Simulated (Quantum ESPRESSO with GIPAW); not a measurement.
**Ge3N4: NMR parameters from first principles**

Aim: the magnetic shielding of every site in Ge3N4.

Main program and level: Quantum ESPRESSO with GIPAW 8.0dev (patched build); DFT, PBEsol, plane-wave PAW (pslibrary 1.0.0 recipes), scalar-relativistic, GIPAW; a patched development version of the program.

### 1. Starting point

The structure is cubic, space group I-43d (No. 220). The conventional cell has a = 6.865 Å, b = 6.865 Å, c = 6.865 Å, α = 90.00°, β = 90.00°, γ = 90.00°. Ge has 4 N at 1.86 Å nearest. Nearest to N lie 3 Ge at 1.86 Å. Farther neighbours and most contacts between anions are not listed.

The cell is an entry of the Crystallography Open Database; it need not be the form that is stable at ambient conditions.

A relaxation of the atoms beforehand (Quantum ESPRESSO with GIPAW) moved none by more than 0.003 Å.

### 2. The SCF step

GIPAW is a response on top of the ground state, so the wavefunctions come first. Their errors pass straight into the induced current, hence the tight threshold. No empty states are asked for: the response is solved without them. The mesh has a spacing of 0.22 Å⁻¹ at most. The PAW files were made with ld1.x from the pslibrary 1.0.0 recipes, with GIPAW reconstruction switched on.

Input file scf.in:

```
&control
  calculation = 'scf'
  prefix = 'x'
  outdir = './tmp/'
  pseudo_dir = './'
/
&system
  ibrav = 0
  nat = 14
  ntyp = 2
  ecutwfc = 55
  ecutrho = 340
  nbnd = 62
/
&electrons
  conv_thr = 1.0d-10
  mixing_beta = 0.7
  electron_maxstep = 100
/
ATOMIC_SPECIES
  Ge 72.630 Ge.pbesol-dn-kjpaw_psl.1.0.0-gipaw.UPF
  N 14.007 N.pbesol-n-kjpaw_psl.1.0.0-gipaw.UPF
CELL_PARAMETERS angstrom
  -3.43260000 3.43260000 3.43260000
  3.43260000 -3.43260000 3.43260000
  3.43260000 3.43260000 -3.43260000
ATOMIC_POSITIONS crystal
  Ge 0.37500000 0.62500000 0.75000000
  Ge 0.12500000 0.87500000 0.25000000
  Ge 0.62500000 0.75000000 0.37500000
  Ge 0.75000000 0.37500000 0.62500000
  Ge 0.87500000 0.25000000 0.12500000
  Ge 0.25000000 0.12500000 0.87500000
  N 0.50000000 -0.00000000 0.44480000
  N 0.00000000 0.94480000 0.50000000
  N 0.05520000 0.05520000 0.05520000
  N 0.94480000 0.50000000 0.00000000
  N -0.00000000 0.44480000 0.50000000
  N 0.50000000 -0.00000000 0.94480000
  N 0.44480000 0.50000000 0.00000000
  N 0.55520000 0.55520000 0.55520000
K_POINTS automatic
  6 6 6 0 0 0
```

Launch:

```
mpirun -np 4 pw.x -nk 4 -in scf.in > scf.out
```

The program printed:

```text
[...]
as large as its charge; the limit is 4.5
     Functions over the limit replaced by smooth ones with the moment of the charge, as mend_augmentation asks: 2
     This moves results (see INPUT_PW). Waves and levels in the save fit builds from 8.0dev_s219 on
     using ibrav=0 with symmetry is DISCOURAGED, use correct ibrav instead

     bravais-lattice index     =            0
     lattice parameter (alat)  =      11.2352  a.u.
     unit-cell volume          =    1091.7575 (a.u.)^3
     number of atoms/cell      =           14
     number of atomic types    =            2
     number of electrons       =       124.00
     number of Kohn-Sham states=           62
     kinetic-energy cutoff     =      55.0000  Ry
     charge density cutoff     =     340.0000  Ry
     scf convergence threshold =      1.0E-10
     mixing beta               =       0.7000
     number of iterations used =            8  plain     mixing
     Exchange-correlation= SLA-PW-PSX-PSC
                           (   1   4  10   8   0   0   0)
[...]
Ge               14.00    72.63000     Ge( 1.00)
     N                 5.00    14.00700     N ( 1.00)

     24 Sym. Ops. (no inversion) found (21 have fractional translation)
[...]
number of k points=    16
[...]
Dense  grid:   115347 G-vectors     FFT dimensions: (  72,  72,  72)

     Smooth grid:    60263 G-vectors     FFT dimensions: (  54,  54,  54)

     Check: negative core charge=   -0.000005

     Initial potential from superposition of free atoms

     starting charge     123.9957, renormalised to     124.0000
     Starting wfcs are   86 randomized atomic wfcs

     Self-consistent Calculation

     iteration #  1     ecut=    55.00 Ry     beta= 0.70
     Davidson diagonalization with overlap
     ethr =  1.00E-02,  avg # of iterations =  2.0

     total energy              =   -2095.87651613 Ry
     estimated scf accuracy    <       3.74661160 Ry

     iteration #  2     ecut=    55.00 Ry     beta= 0.70
     Davidson diagonalization with overlap
     ethr =  3.02E-03,  avg # of iterations =  3.0

     total energy              =   -2097.05332536 Ry
     estimated scf accuracy    <       3.04295235 Ry

     iteration #  3     ecut=    55.00 Ry     beta= 0.70
     Davidson diagonalization with overlap
     ethr =  2.45E-03,  avg # of iterations =  2.0

     total energy              =   -2097.55007049 Ry
     estimated scf accuracy    <       0.02698021 Ry

[...]
total energy              =   -2097.56921448 Ry
[...]
iteration # 12     ecut=    55.00 Ry     beta= 0.70
     Davidson diagonalization with overlap
     ethr =  4.64E-13,  avg # of iterations =  2.9

     total energy              =   -2097.56921448 Ry
     estimated scf accuracy    <          1.1E-10 Ry

     iteration # 13     ecut=    55.00 Ry     beta= 0.70
     Davidson diagonalization with overlap
     ethr =  1.00E-13,  avg # of iterations =  3.0

     End of self-consistent calculation
     [one-electron energies left out]

!    total energy              =   -2097.56921448 Ry
     total all-electron energy =    -26042.697521 Ry
     estimated scf accuracy    <          4.2E-11 Ry

     The total energy is the sum of the following terms:
     one-electron contribution =    -768.90906339 Ry
     hartree contribution      =     483.10258529 Ry
     xc contribution           =    -279.27667024 Ry
     ewald contribution        =    -787.23940853 Ry
     one-center paw contrib.   =    -745.24665761 Ry

     convergence has been achieved in  13 iterations
[...]
JOB DONE.
```

Run time: 70 s. Hardware: 4 MPI ranks of Arm Neoverse V2, shared host; peak memory 1.1 GiB; 4.7 min of CPU time.

It converged in 13 cycles to an estimated accuracy of 4e-11 Ry, on 16 irreducible k-points.

### 3. Magnetic response

The job finds the current that a weak uniform field induces (applied as a long wave, q_gipaw) and the field that this current makes at each nucleus. On atoms with p or d valence electrons much of the paramagnetic part arises close to the nucleus, where the PAW partial waves rebuild the true states. pawproj makes the reconstruction use the PAW data sets' own projectors.

Input file nmr.in:

```
&inputgipaw
  job = 'nmr'
  prefix = 'x'
  tmp_dir = './tmp/'
  restart_mode = 'from_scratch'
  verbosity = 'low'
  q_gipaw = 0.01
  spline_ps = .true.
  conv_threshold = 1.0d-11
  use_nmr_macroscopic_shape = .false.
  pawproj(1) = .true.
  pawproj(2) = .true.
/
```

Launch:

```
mpirun -np 4 gipaw.x -in nmr.in > nmr.out
```

The program printed:

```text
[banner, memory and clock lines left out]
[a note of our patched build left out]

     Parallelizing q-star over 1 images

     IMPORTANT: XC functional enforced from input :
     Exchange-correlation= PBESOL
                           (   1   4  10   8   0   0   0)
     Any further DFT definition will be discarded
     Please, verify this is what you really want

     In N.pbesol-n-kjpaw_psl.1.0.0-gipaw.UPF the largest augmentation function (projectors 1 and 4, L = 1) is 9.4 times
     as large as its charge; the limit is 4.5
     Functions over the limit replaced by smooth ones with the moment of the charge, as in the saved run: 2

     Check: negative core charge=   -0.000005
[...]
alpha_pv=     49.1736 eV

     spline_ps is .false., expect some extrapolation errors

     q-space interpolation up to    66.00 Rydberg

     GIPAW job: nmr
     NMR macroscopic correction: no
[...]
Computing the magnetic susceptibility     isolve=0    ethr=  0.1000E-10
     Starting from scratch
     k-point #    1 of    16      pool #  1    cpu time:       1.2
[...]
End of magnetic susceptibility calculation

     f-sum rule (1st term):
           -76.7692          0.0000          0.0000
             0.0000        -76.7692          0.0000
             0.0000         -0.0000        -76.7692

     f-sum rule (2nd term):
            -0.8601          0.0000          0.0000
             0.0000         -0.8601          0.0000
             0.0000          0.0000         -0.8601

     f-sum rule (should be   -77.6215):
           -77.6293          0.0000          0.0000
             0.0000        -77.6293          0.0000
             0.0000         -0.0000        -77.6293

[... susceptibilities left out ...]
     Contributions to the NMR chemical shifts: -------------------------------

     Macroscopic shape contribution in ppm:                    0.00
             0.0000          0.0000          0.0000
             0.0000          0.0000          0.0000
             0.0000          0.0000          0.0000

     Core contribution in ppm:

     Atom  1  Ge  pos: (  0.577350  0.288675  0.144338)  core sigma:        2450.56
     Atom  2  Ge  pos: (  0.577350 -0.288675  0.433013)  core sigma:        2450.56
     Atom  3  Ge  pos: (  0.288675  0.144338  0.577350)  core sigma:        2450.56
     Atom  4  Ge  pos: (  0.144338  0.577350  0.288675)  core sigma:        2450.56
     Atom  5  Ge  pos: ( -0.288675  0.433013  0.577350)  core sigma:        2450.56
     Atom  6  Ge  pos: (  0.433013  0.577350 -0.288675)  core sigma:        2450.56
     Atom  7  N   pos: ( -0.031870  0.545481  0.031870)  core sigma:         235.22
     Atom  8  N   pos: (  0.834156 -0.256805  0.256805)  core sigma:         235.22
     Atom  9  N   pos: (  0.031870  0.031870  0.031870)  core sigma:         235.22
     Atom 10  N   pos: ( -0.256805  0.256805  0.834156)  core sigma:         235.22
     Atom 11  N   pos: (  0.545481  0.031870 -0.031870)  core sigma:         235.22
     Atom 12  N   pos: (  0.256805  0.834156 -0.256805)  core sigma:         235.22
     Atom 13  N   pos: (  0.031870 -0.031870  0.545481)  core sigma:         235.22
     Atom 14  N   pos: (  0.320545  0.320545  0.320545)  core sigma:         235.22

     Bare contribution in ppm:

     Atom  1  Ge  pos: (  0.577350  0.288675  0.144338)  bare sigma:          22.82
[...]
Atom  2  Ge  pos: (  0.577350 -0.288675  0.433013)  bare sigma:          22.82
[...]
Atom  3  Ge  pos: (  0.288675  0.144338  0.577350)  bare sigma:          22.82
[...]
Atom  4  Ge  pos: (  0.144338  0.577350  0.288675)  bare sigma:          22.82
[...]
Atom  5  Ge  pos: ( -0.288675  0.433013  0.577350)  bare sigma:          22.82
[...]
Atom  6  Ge  pos: (  0.433013  0.577350 -0.288675)  bare sigma:          22.82
[...]
Atom  7  N   pos: ( -0.031870  0.545481  0.031870)  bare sigma:         -14.37
[...]
Atom  8  N   pos: (  0.834156 -0.256805  0.256805)  bare sigma:         -14.37
[...]
Atom  9  N   pos: (  0.031870  0.031870  0.031870)  bare sigma:         -14.37
[...]
Atom 10  N   pos: ( -0.256805  0.256805  0.834156)  bare sigma:         -14.37
[...]
Atom 11  N   pos: (  0.545481  0.031870 -0.031870)  bare sigma:         -14.37
[...]
Atom 12  N   pos: (  0.256805  0.834156 -0.256805)  bare sigma:         -14.37
[...]
Atom 13  N   pos: (  0.031870 -0.031870  0.545481)  bare sigma:         -14.37
[...]
Atom 14  N   pos: (  0.320545  0.320545  0.320545)  bare sigma:         -14.37
[...]
Diamagnetic contribution in ppm:

     Atom  1  Ge  pos: (  0.577350  0.288675  0.144338)  dia sigma:         282.50
[...]
Atom  2  Ge  pos: (  0.577350 -0.288675  0.433013)  dia sigma:         282.50
[...]
Atom  3  Ge  pos: (  0.288675  0.144338  0.577350)  dia sigma:         282.50
[...]
Atom  4  Ge  pos: (  0.144338  0.577350  0.288675)  dia sigma:         282.50
[...]
Atom  5  Ge  pos: ( -0.288675  0.433013  0.577350)  para sigma:        -285.01
[...]
Atom  6  Ge  pos: (  0.433013  0.577350 -0.288675)  para sigma:        -285.01
[...]
Atom  7  N   pos: ( -0.031870  0.545481  0.031870)  para sigma:         -98.63
[...]
Atom  8  N   pos: (  0.834156 -0.256805  0.256805)  para sigma:         -98.63
[...]
Atom  9  N   pos: (  0.031870  0.031870  0.031870)  para sigma:         -98.63
[...]
Atom 10  N   pos: ( -0.256805  0.256805  0.834156)  para sigma:         -98.63
[...]
Atom 11  N   pos: (  0.545481  0.031870 -0.031870)  para sigma:         -98.63
[...]
Atom 12  N   pos: (  0.256805  0.834156 -0.256805)  para sigma:         -98.63
[...]
Atom 13  N   pos: (  0.031870 -0.031870  0.545481)  para sigma:         -98.63
[...]
Atom 14  N   pos: (  0.320545  0.320545  0.320545)  para sigma:         -98.63
[...]
Paramagnetic US occ-occ contribution in ppm:

     Atom  1  Ge  pos: (  0.577350  0.288675  0.144338)  para_oo sigma:         -10.25
[...]
Atom  2  Ge  pos: (  0.577350 -0.288675  0.433013)  para_oo sigma:         -10.25
[...]
Atom  3  Ge  pos: (  0.288675  0.144338  0.577350)  para_oo sigma:         -10.25
[...]
Atom  4  Ge  pos: (  0.144338  0.577350  0.288675)  para_oo sigma:         -10.25
[...]
Atom  5  Ge  pos: ( -0.288675  0.433013  0.577350)  para_oo sigma:         -10.25
[...]
Atom  6  Ge  pos: (  0.433013  0.577350 -0.288675)  para_oo sigma:         -10.25
[...]
Atom  7  N   pos: ( -0.031870  0.545481  0.031870)  para_oo sigma:          -0.87
[...]
Atom  8  N   pos: (  0.834156 -0.256805  0.256805)  para_oo sigma:          -0.87
[...]
Atom  9  N   pos: (  0.031870  0.031870  0.031870)  para_oo sigma:          -0.87
[...]
Atom 10  N   pos: ( -0.256805  0.256805  0.834156)  para_oo sigma:          -0.87
[...]
Atom 11  N   pos: (  0.545481  0.031870 -0.031870)  para_oo sigma:          -0.87
[...]
Atom 12  N   pos: (  0.256805  0.834156 -0.256805)  para_oo sigma:          -0.87
[...]
Atom 13  N   pos: (  0.031870 -0.031870  0.545481)  para_oo sigma:          -0.87
[...]
Atom 14  N   pos: (  0.320545  0.320545  0.320545)  para_oo sigma:          -0.87
[...]
Paramagnetic US L_R Q_R contribution in ppm:

     Atom  1  Ge  pos: (  0.577350  0.288675  0.144338)  para_lq sigma:       -1213.65
[...]
Atom  2  Ge  pos: (  0.577350 -0.288675  0.433013)  para_lq sigma:       -1213.65
[...]
Atom  3  Ge  pos: (  0.288675  0.144338  0.577350)  para_lq sigma:       -1213.65
[...]
Atom  4  Ge  pos: (  0.144338  0.577350  0.288675)  para_lq sigma:       -1213.65
[...]
Atom  5  Ge  pos: ( -0.288675  0.433013  0.577350)  para_lq sigma:       -1213.65
[...]
Atom  6  Ge  pos: (  0.433013  0.577350 -0.288675)  para_lq sigma:       -1213.65
[...]
Atom  7  N   pos: ( -0.031870  0.545481  0.031870)  para_lq sigma:         -54.61
[...]
Atom  8  N   pos: (  0.834156 -0.256805  0.256805)  para_lq sigma:         -54.61
[...]
Atom  9  N   pos: (  0.031870  0.031870  0.031870)  para_lq sigma:         -54.61
[...]
Atom 10  N   pos: ( -0.256805  0.256805  0.834156)  para_lq sigma:         -54.61
[...]
Atom 11  N   pos: (  0.545481  0.031870 -0.031870)  para_lq sigma:         -54.61
[...]
Atom 12  N   pos: (  0.256805  0.834156 -0.256805)  para_lq sigma:         -54.61
[...]
Atom 13  N   pos: (  0.031870 -0.031870  0.545481)  para_lq sigma:         -54.61
[...]
Atom 14  N   pos: (  0.320545  0.320545  0.320545)  para_lq sigma:         -54.61
[...]
Total NMR chemical shifts in ppm: ---------------------------------------
     (adopting the Simpson convention for anisotropy and asymmetry)-----------

     Atom  1  Ge  pos: (  0.577350  0.288675  0.144338)  Total sigma:        1246.97
          1233.7816        -22.2719         -0.0000
            22.2719       1233.7816         -0.0000
            -0.0000         -0.0000       1273.3356

     Ge      1    anisotropy:     39.55    eta:    0.0000
[...]
Atom  2  Ge  pos: (  0.577350 -0.288675  0.433013)  Total sigma:        1246.97
[... its tensor is left out ...]
     Atom  3  Ge  pos: (  0.288675  0.144338  0.577350)  Total sigma:        1246.97
[... its tensor is left out ...]
     Atom  4  Ge  pos: (  0.144338  0.577350  0.288675)  Total sigma:        1246.97
[... its tensor is left out ...]
     Atom  5  Ge  pos: ( -0.288675  0.433013  0.577350)  Total sigma:        1246.97
[... its tensor is left out ...]
     Atom  6  Ge  pos: (  0.433013  0.577350 -0.288675)  Total sigma:        1246.97
[... its tensor is left out ...]
     Atom  7  N   pos: ( -0.031870  0.545481  0.031870)  Total sigma:          73.37
            73.3724          7.3250        -16.8875
            16.8875         73.3724         -7.3250
            -7.3250        -16.8875         73.3724

     N       7    anisotropy:     36.32    eta:    0.0000
[...]
Atom  8  N   pos: (  0.834156 -0.256805  0.256805)  Total sigma:          73.37
[... its tensor is left out ...]
     Atom  9  N   pos: (  0.031870  0.031870  0.031870)  Total sigma:          73.37
[... its tensor is left out ...]
     Atom 10  N   pos: ( -0.256805  0.256805  0.834156)  Total sigma:          73.37
[... its tensor is left out ...]
     Atom 11  N   pos: (  0.545481  0.031870 -0.031870)  Total sigma:          73.37
[... its tensor is left out ...]
     Atom 12  N   pos: (  0.256805  0.834156 -0.256805)  Total sigma:          73.37
[... its tensor is left out ...]
     Atom 13  N   pos: (  0.031870 -0.031870  0.545481)  Total sigma:          73.37
[... its tensor is left out ...]
     Atom 14  N   pos: (  0.320545  0.320545  0.320545)  Total sigma:          73.37
[... its tensor is left out ...]
```

It took 26 min on 4 MPI ranks; peak memory 0.59 GiB; 1.8 h of CPU time.

The f-sum rule is met to 0.0078 of 77.6 (0.01 %). Converged shieldings require that this miss be small, but a small miss does not prove them. This build smooths some augmentation functions of the files as it reads them, which, it says, moves results; by how much was not measured here.

From the symmetric part of each tensor, with principal values σ11 ≤ σ22 ≤ σ33: σ_iso is their mean, the span is σ33 − σ11 and the skew 3(σ_iso − σ22)/span. (gipaw.x prints an anisotropy in another convention.)

| site | atom no. | atoms in cell | σ_iso (ppm) | span (ppm) | skew |
| --- | --- | --- | --- | --- | --- |
| Ge | 1 | 6 | 1247 | 40 | 1.00 |
| N | 7 | 8 | 73.4 | 36.3 | 1.00 |

The macroscopic shape term is switched off. For a spherical sample the valence susceptibility of this run would add about 10 ppm to every site, a rough estimate, since the susceptibility converges slowly and lacks part of the PAW terms. Differences within the crystal don't depend on it, but shieldings of different compounds can't be compared to better than a few ppm without it.

An axis of order three or more runs through Ge and N, so two principal values coincide and the skew is ±1. In this run the largest span is that of Ge (site symmetry -4), with principal values 1234, 1234 and 1273 ppm.

73Ge also has a quadrupolar coupling here. It is not given: on PAW files the efg job of this gipaw.x leaves out the augmentation charge of neighbouring atoms and can miss by tens of per cent.

### 4. Sites, surroundings and shifts

Covalently bonded atoms count as neighbours within 1.18 times the sum of their radii. Otherwise a cation's neighbours lie within 1.2 times its shortest bond (1.3 for large cations, each anion's radius taken off where they differ), and an anion's are the cations that count it.

| site | atom no. | atoms in cell | surroundings | bonds (Å) | σ_iso (ppm) |
| --- | --- | --- | --- | --- | --- |
| Ge | 1 | 6 | GeN4 | 1.861 | 1247 |
| N | 7 | 8 | bound to Ge3 | 1.861 | 73.4 |

Simulated spectrum: 15N static powder, 11.7 T (50.5 MHz), lines broadened by 1 ppm; the axis counts ppm from the isotropic position of N, as −Δσ; rigid lattice, with dipolar and J couplings left out.

(offset (ppm), intensity): (17.6, 0.00), (16.1, 0.00), (14.6, 0.01), (13.2, 0.06), (11.8, 1.00), (10.3, 0.53), (8.9, 0.39), (7.5, 0.33), (6.1, 0.28), (4.6, 0.25), (3.2, 0.23), (1.8, 0.21), (0.3, 0.20), (-1.1, 0.19), (-2.5, 0.18), (-4.0, 0.17), (-5.4, 0.16), (-6.8, 0.16), (-8.2, 0.15), (-9.7, 0.15), (-11.1, 0.14), (-12.5, 0.14), (-14.0, 0.13), (-15.5, 0.13), (-16.8, 0.13), (-18.3, 0.12), (-19.7, 0.12), (-21.1, 0.12), (-22.6, 0.11), (-24.0, 0.08), (-25.4, 0.00), (-26.8, 0.00), (-28.3, 0.00), (-29.7, 0.00)

Most prominent maxima (ppm: height): 11.8: 1.00.

### 5. What the settings change

Each row names what was changed: another mesh tests the sampling of the zone; another functional shows how far the paramagnetic term hangs on the exchange-correlation form.

Changes of σ_iso (ppm) against the run above (PBEsol, cutoffs 55 and 340 Ry, mesh 6×6×6, 1.8 h). Times are CPU times of pw.x and gipaw.x together, on 4 MPI ranks of Arm Neoverse V2, shared host; on a shared host they are rough.

| run | CPU time | f-sum miss | Ge | N |
| --- | --- | --- | --- | --- |
| mesh 7×7×7 | 2.3 h | 0.0038 | -0.2 | +1.2 |
| PBE | 1.8 h | 0.0073 | +14.2 | +5.2 |

The largest move is +14.2 ppm, on Ge, from PBE.

### 6. Summary of results

| Property | Result |
| --- | --- |
| 15N shielding without shape term | 73.4 ppm |
| 73Ge shielding without shape term | 1247 ppm |

15N has one site (bound to Ge3), with isotropic shielding 73.4 ppm (shape term left out). A shift needs a reference, δ = σ_ref − σ, fixed on measured compounds; for 15N of this kind at this level too few were at hand, or they scattered too widely about a line, so none is given. Going to mesh 7×7×7 changes no isotropic shielding by more than 1.2 ppm, a first measure of the error left in that respect. A higher cutoff was not carried through on these files. The largest change with the functional is 14.2 ppm in absolute shielding; part of that drops out once each functional has its own reference line. This build of gipaw.x prints that it is not audited and that its numbers are no references by themselves. It also reports spline_ps as false although the input sets it; why was not traced.

[Banner, clock, file and message-heading lines were taken out of the pw.x and gipaw.x logs.]

[Logs are printed without paths, hosts, clocks, repeated set-up lines and the standing remarks that a program may print on its own settings, such as how far it seeks lower states.]

[Hosts, paths, dates, database ids (printed as entryN), source tags and the programs' standing remarks are cut or masked in the printed files.]

[Where no reference line passes its bar on scatter, no shift is given, so a measured shift of this compound may stand uncompared.]
